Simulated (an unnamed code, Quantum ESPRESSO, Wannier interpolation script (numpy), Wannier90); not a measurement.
**MnAu: anisotropy of the anomalous Hall effect**

The moments of MnAu are set along different axes. Does the Hall vector follow them, and does its size change?

Calculated with the unnamed code; PBE, plane waves, spinors with spin–orbit coupling; Wannier interpolation.

Report form: the programs' logs are mostly left out.

### Step 1. The structure

Symmetry: Pm-3m, No. 221, cubic system. The conventional cell has a = 3.208 Å, b = 3.208 Å, c = 3.208 Å, α = 90.00°, β = 90.00°, γ = 90.00°. Nearest to Mn lie 8 Au at 2.78 Å. Nearest to Au lie 8 Mn at 2.78 Å. Farther neighbours are not listed.

The cell is taken from the Materials Project. The cell comes from a database of computed structures and need not be a phase that has been made.

### Step 2. SCF on spinors, the unnamed code

Anomalous and spin Hall currents need spin–orbit coupling here, so the states are spinors from the start. The run fixes the density and the energy scale for the windows of the Wannier step. With the coupling on, the direction of the moments lowers the symmetry and decides which components may be finite. A path through the zone is solved too, as a test for the model.

Starting order: parallel moments, majority spin along (0.00, 0.00, 1.00).

Contents of input.yaml:

```yaml
crystal:
  lattice:
    - [3.20775807, 0.0, 0.0]
    - [0.0, 3.20775807, 0.0]
    - [0.0, 0.0, 3.20775807]
  atoms:
    - { symbol: Mn, position: [0.5, 0.5, 0.5], spin: 3.5, spin_axis: [0.0, 0.0, 1.0] }
    - { symbol: Au, position: [0.0, 0.0, 0.0] }
kpoints:
  mp_grid: { grid: [7, 7, 7] }
  band_path:
    path:
      - [0.0, 0.0, 0.0]
      - [0.0, 0.5, 0.0]
      - [0.5, 0.5, 0.0]
      - [0.0, 0.0, 0.0]
      - [0.5, 0.5, 0.5]
      - [0.0, 0.5, 0.0]
    npoints: 15
scf:
  occupations: { method: fermi_dirac, width: 0.05 }
  n_extra_bands: 20
  max_iter: 120
hamiltonian:
  xc: pbe
  pseudopotentials: { kind: nc_fr }
magnetization:
  noncollinear: true
  spin_orbit: true
basis:
  ecutwfc: 1040.0
output:
  write_bands: true
  eigenvalues: true
checkpoint:
  write: ck
```

Launch:

```bash
$ dft run input.yaml --threads 2 --pin off --max-ram 6144MiB --backend cpu --events-out ev --progress --plain --runs-dir out
```

The job ended after 58 s (2 threads of Arm Neoverse V2, shared host; peak memory 0.71 GiB; 1.9 min of CPU time).

Numbers from this step:

```
Fermi energy  : 17.54 eV
magnetization : 4.310 μB
```

The run ends ferromagnetic, in the typed pattern.

The cutoff lies under the one recommended for these potentials, to save time; total energies need not be converged at it.

### Step 3. Wannier functions

Hall sums need up to millions of k-points, far too many to solve directly. Wannier functions carry the Hamiltonian from a coarse mesh to any point. States in the frozen window are kept exactly on the mesh, and the wide outer window gives the s and p orbitals states to project on.

Trial orbitals: Mn 4s, Mn 4p, Mn 3d, Au 6s, Au 6p and Au 5d (36 spinor functions). The windows are counted from the Fermi energy of the run before: outer to 38.4 eV above it, frozen to 3.0 eV.

input.yaml, the sections that differ from step 2:

```yaml
kpoints:
  mp_grid: { grid: [7, 7, 7] }
checkpoint:
  read: ck
  post_process_only: true
output:
  wannier:
    kmesh: [4, 4, 4]
    projections:
      - { species: Mn, l: s, shell: 4 }
      - { species: Mn, l: p, shell: 4 }
      - { species: Mn, l: d, shell: 3 }
      - { species: Au, l: s, shell: 6 }
      - { species: Au, l: p, shell: 6 }
      - { species: Au, l: d, shell: 5 }
    seedname: w
    disentanglement: { window: [8.08, 55.92], frozen_window: [8.08, 20.54] }
# crystal, scf, hamiltonian, magnetization, basis: as in step 2
```

Elapsed: 1.9 min, on 2 threads; peak memory 1 GiB; 3.8 min of CPU time.

The run warns that some states missed the solver's threshold; the test on the path below shows whether that reached the model.

The run wrote the overlaps, projections and energies for the next step.

### Step 4. Sums over the zone

The Berry curvature peaks sharply where spin–orbit coupling splits states near the Fermi energy, so the sum is repeated on finer meshes, and a temperature smooths the occupation step.

A script picks the subspace from the projections, lowers the spread by a short descent, and takes spin and orbital operators from the orthonormalised projections. Pairs of states closer than 0.02 eV are damped in the spin and orbital sums (the key broadening serves the optics alone). Meshes are rounded to multiples of the Wannier mesh, and the results are averaged over the point group, which imposes its zeros and equalities. The tops of the windows are set anew from the energies on the Wannier mesh. The key l_leaves_out drops the listed p shells from the orbital operator. Vectors are given as (σ_yz, σ_zx, σ_xy). The axis is that of the majority spin, which the programs print as a positive magnetization (up less down electrons); the magnetic moment of electrons points against their spin, so papers that count along it give the other sign.

Contents of berry.in:

```
seed = w
model = projections
fermi_energy = 17.53824
temperature = 300
threads = 2
electrons = 18
moments = -0.000 0.000 3.770  -0.000 0.000 0.159
meshes = 20 20 20  44 44 44  64 64 64
reduce_mesh = true
outer_window = 8.08 55.73
frozen_window = 8.08 20.54
subspace_iterations = 15
spread_steps = 150
start = atomic
l_leaves_out = 2 5  # p shells of the metals
broadening = 0.1
plane = -0.0 -0.5 -0.5  0 1 0  0 0 1
plane_points = 61
node_window = 0.2
node_mesh = 14
tight_binding_limit = true
bands_file = bands.tsv
path = 0 0 0  0 0.5 0  0.5 0.5 0  0 0 0  0.5 0.5 0.5  0 0.5 0
check_window = 1.5
```

Launch:

```bash
$ python berry.py berry.in
```

Run time: 74 s. Hardware: 2 threads; peak memory 0.33 GiB; 2.2 min of CPU time.

The model follows the run's bands within 1.5 eV of the Fermi energy to 22 meV r.m.s. and 252 meV at worst, inside the 50 and 400 meV that were set as limits.

On the meshes from coarse to fine the Hall conductivity along the spin axis at 300 K reads -209, -209 and -223 S/cm. The last step changes it by about 6 %.

On the meshes from coarse to fine the spin Hall component z:xy at 300 K reads 107, 102 and 100 (hbar/e) S/cm. The last step changes it by about 2 %, so at the Fermi energy the sum has settled for this model.

T = 300 K, mesh [64, 64, 64]. The anomalous Hall conductivity, xy by shift of the Fermi energy, zero at the neutral filling:

```
shift of the Fermi energy (eV)  anomalous Hall conductivity, xy (S/cm)
                         -1.50                                     240
                         -1.35                                     471
                         -1.20                                     320
                         -1.05                                     0.8
                         -0.95                                   -34.9
                         -0.80                                    -209
                         -0.65                                    -262
                         -0.50                                    -352
                         -0.35                                    -414
                         -0.20                                    -339
                         -0.05                                    -232
                          0.00                                    -223
                          0.05                                    -196
                          0.20                                   -96.5
                          0.35                                    -308
                          0.50                                    -268
                          0.65                                    -307
                          0.80                                    -394
                          0.95                                    35.5
                          1.05                                     213
                          1.20                                     169
                          1.35                                     295
                          1.50                                   -52.5
```

T = 300 K, mesh [64, 64, 64]. Spin Hall conductivity, z:xy against shift of the Fermi energy, zero at the neutral filling:

```
shift of the Fermi energy (eV)  spin Hall conductivity, z:xy ((hbar/e) S/cm)
                         -1.50                                           517
                         -1.40                                           468
                         -1.30                                           430
                         -1.20                                           390
                         -1.10                                           397
                         -1.00                                           437
                         -0.90                                           420
                         -0.80                                           382
                         -0.65                                           306
                         -0.55                                           258
                         -0.45                                           210
                         -0.35                                           168
                         -0.25                                           145
                         -0.15                                           126
                         -0.05                                          98.4
                          0.00                                          99.8
                          0.05                                           107
                          0.15                                           134
                          0.25                                           232
                          0.35                                           285
                          0.45                                           286
                          0.55                                           237
                          0.65                                           152
                          0.80                                         -78.3
                          0.90                                         -46.3
                          1.00                                           7.1
                          1.10                                          55.2
                          1.20                                          26.1
                          1.30                                          -4.8
                          1.40                                           5.9
                          1.50                                          -0.4
```

### Step 5. SCF on spinors, the unnamed code

The moments are set along another axis, and the chain is run anew.

Starting order: parallel moments, majority spin along (0.58, 0.58, 0.58).

input.yaml, the sections that differ from step 3:

```yaml
crystal:
  lattice:
    - [3.20775807, 0.0, 0.0]
    - [0.0, 3.20775807, 0.0]
    - [0.0, 0.0, 3.20775807]
  atoms:
    - { symbol: Mn, position: [0.5, 0.5, 0.5], spin: 3.5, spin_axis: [0.57735027, 0.57735027, 0.57735027] }
    - { symbol: Au, position: [0.0, 0.0, 0.0] }
kpoints:
  mp_grid: { grid: [7, 7, 7] }
  band_path:
    path:
      - [0.0, 0.0, 0.0]
      - [0.0, 0.5, 0.0]
      - [0.5, 0.5, 0.0]
      - [0.0, 0.0, 0.0]
      - [0.5, 0.5, 0.5]
      - [0.0, 0.5, 0.0]
    npoints: 15
output:
  write_bands: true
  eigenvalues: true
checkpoint:
  write: ck
# scf, hamiltonian, magnetization, basis: as in step 3
```

Launch:

```bash
$ dft run input.yaml --threads 2 --pin off --max-ram 6144MiB --backend cpu --events-out ev --progress --plain --runs-dir out
```

Run time: 61 s. Hardware: 2 threads; peak memory 0.71 GiB; 2 min of CPU time.

This step gave:

```yaml
fermi_energy: 17.54 eV
magnetization: 4.310 μB
```

The run ends ferromagnetic, in the typed pattern.

### Step 6. The Wannier set

The Wannier step is made anew for this run.

Trial orbitals: Mn 4s, Mn 4p, Mn 3d, Au 6s, Au 6p and Au 5d (36 spinor functions). The windows are counted from the Fermi energy of the run before: outer to 38.4 eV above it, frozen to 3.0 eV.

input.yaml, the sections that differ from step 5:

```yaml
kpoints:
  mp_grid: { grid: [7, 7, 7] }
checkpoint:
  read: ck
  post_process_only: true
output:
  wannier:
    kmesh: [4, 4, 4]
    projections:
      - { species: Mn, l: s, shell: 4 }
      - { species: Mn, l: p, shell: 4 }
      - { species: Mn, l: d, shell: 3 }
      - { species: Au, l: s, shell: 6 }
      - { species: Au, l: p, shell: 6 }
      - { species: Au, l: d, shell: 5 }
    seedname: w
    disentanglement:
      window: [8.08, 55.92]
      frozen_window: [8.08, 20.54]
      conv_tol: 1.0e-07
      mix: 0.5
    minimise: true
    conv_tol: 1.0e-05
    max_iter: 1500
    write_tb: true
    ahc: { kmesh: [16, 16, 16], sigma_tolerance_s_per_cm: 25.0 }
# crystal, scf, hamiltonian, magnetization, basis: as in step 5
```

Run time: 2.5 min. Hardware: 2 threads; peak memory 1 GiB; 5 min of CPU time.

This step gave:

- gauge-invariant spread: 25.37 Å²
- total spread: 31.21 Å²
- line searches of the spread: 40
- subspace iterations: 70
- mean miss of frozen states between mesh points: 0.007532 eV

The run warns that some states missed the solver's threshold; the test on the path below shows whether that reached the model.

### Step 7. Sums over the zone

The script again builds its own model from the overlaps and sums it.

Contents of berry.in:

```
seed = w
model = projections
fermi_energy = 17.53818
temperature = 300
threads = 2
electrons = 18
moments = 2.177 2.177 2.177  0.092 0.092 0.092
meshes = 16 16 16  36 36 36  56 56 56
reduce_mesh = true
outer_window = 8.08 55.73
frozen_window = 8.08 20.54
subspace_iterations = 15
spread_steps = 150
start = atomic
broadening = 0.1
plane = -0.5 -0.5 -0.0  1 0 0  0 1 0
plane_points = 61
node_window = 0.2
node_mesh = 14
tight_binding_limit = true
bands_file = bands.tsv
path = 0 0 0  0 0.5 0  0.5 0.5 0  0 0 0  0.5 0.5 0.5  0 0.5 0
check_window = 1.5
```

Launch:

```bash
$ python berry.py berry.in
```

Elapsed: 54 s, on 2 threads; peak memory 0.33 GiB.

Counting electrons on the dense mesh moves the Fermi energy by +24 meV from the typed one; the mesh and smearing of the self-consistent run and the miss of the model all enter. All sums of the script use the moved value.

The model follows the run's bands within 1.5 eV of the Fermi energy to 22 meV r.m.s. and 248 meV at worst, inside the 50 and 400 meV that were set as limits.

On the meshes from coarse to fine the Hall conductivity along the spin axis at 300 K reads -557, -559 and -507 S/cm. The last step changes it by about 10 %, so the sum is not converged.

T = 300 K, mesh [56, 56, 56]. Anomalous Hall conductivity, yz = zx = xy against shift of the Fermi energy, zero at the neutral filling:

```
shift of the Fermi energy (eV)  anomalous Hall conductivity, yz = zx = xy (S/cm)
                         -1.50                                              -296
                         -1.35                                               1.9
                         -1.20                                              32.2
                         -1.05                                              24.8
                         -0.95                                              89.4
                         -0.80                                              85.7
                         -0.65                                               4.9
                         -0.50                                             -51.2
                         -0.35                                             -91.9
                         -0.20                                              -334
                         -0.05                                              -313
                          0.00                                              -293
                          0.05                                              -242
                          0.20                                              -180
                          0.35                                              -185
                          0.50                                              -143
                          0.65                                             -89.5
                          0.80                                              -346
                          0.95                                              -136
                          1.05                                             -12.9
                          1.20                                              -6.6
                          1.35                                               356
                          1.50                                             -11.4
```

### Step 8. The runs together

```
                          run  Hall conductivity along the spin axis (S/cm)  miss along the path near the Fermi energy, r.m.s. (eV)  Hall vector (S/cm)  core-minutes
spin along (0.00, 0.00, 1.00)                                          -223                                                  0.0225        (0, 0, -223)           8.2
spin along (0.58, 0.58, 0.58)                                          -507                                                  0.0222  (-293, -293, -293)           8.9
```

### Step 9. Summary of results

```yaml
hall_conductivity_along_the_spin_axis_spin_along_0p00_0p00_1p00: -223 S/cm
hall_conductivity_along_the_spin_axis_spin_along_0p58_0p58_0p58: -507 S/cm, in doubt
```

What this shows: The part along the spin axis is -223 and -507 S/cm for the axes in turn, a spread of 56 % of the largest, against a last mesh step of up to 52 S/cm. In doubt for spin along (0.00, 0.00, 1.00): the spin Hall value (on the coarsest mesh the averaging over the point group removed a part that isn't small against it). In doubt for spin along (0.58, 0.58, 0.58): the Hall value (not converged in the mesh; on the coarsest mesh the averaging over the point group removed a part that isn't small against it). The key l_leaves_out is set in some of the runs alone, so the orbital Hall values in their logs rest on different operators. Some of the Wannier steps also ran the program's own minimisation, which adds to their cost and isn't used in the sums. The free energies of the axes agree within 0.05 meV a cell, too close to name an easy axis. Only the intrinsic part is computed; wherever there are carriers, scattering adds side-jump and skew parts of either sign. The typed magnetic state was kept; it was not shown to be the lowest, and a real sample may order otherwise. The cell comes from a database of computed structures and need not be a phase that has been made.

[Logs and program files are shortened in this print: banners, set-up blocks, solver, clock and traceback lines can be left out without a mark of their own.]

[Logs are printed without paths, hosts, clocks, repeated set-up lines and the standing remarks that a program may print on its own settings, such as how far it seeks lower states.]

[Hosts, paths, dates, database ids (printed as entryN), source tags and the programs' standing remarks are cut or masked in the printed files.]

[Where a cell is said to come from a database of computed structures, the database is the Materials Project.]

[Lattice constants of own cells that a recipe calls measured were typed without a cited source.]

[This study's Quantum ESPRESSO runs used version 7.5.]
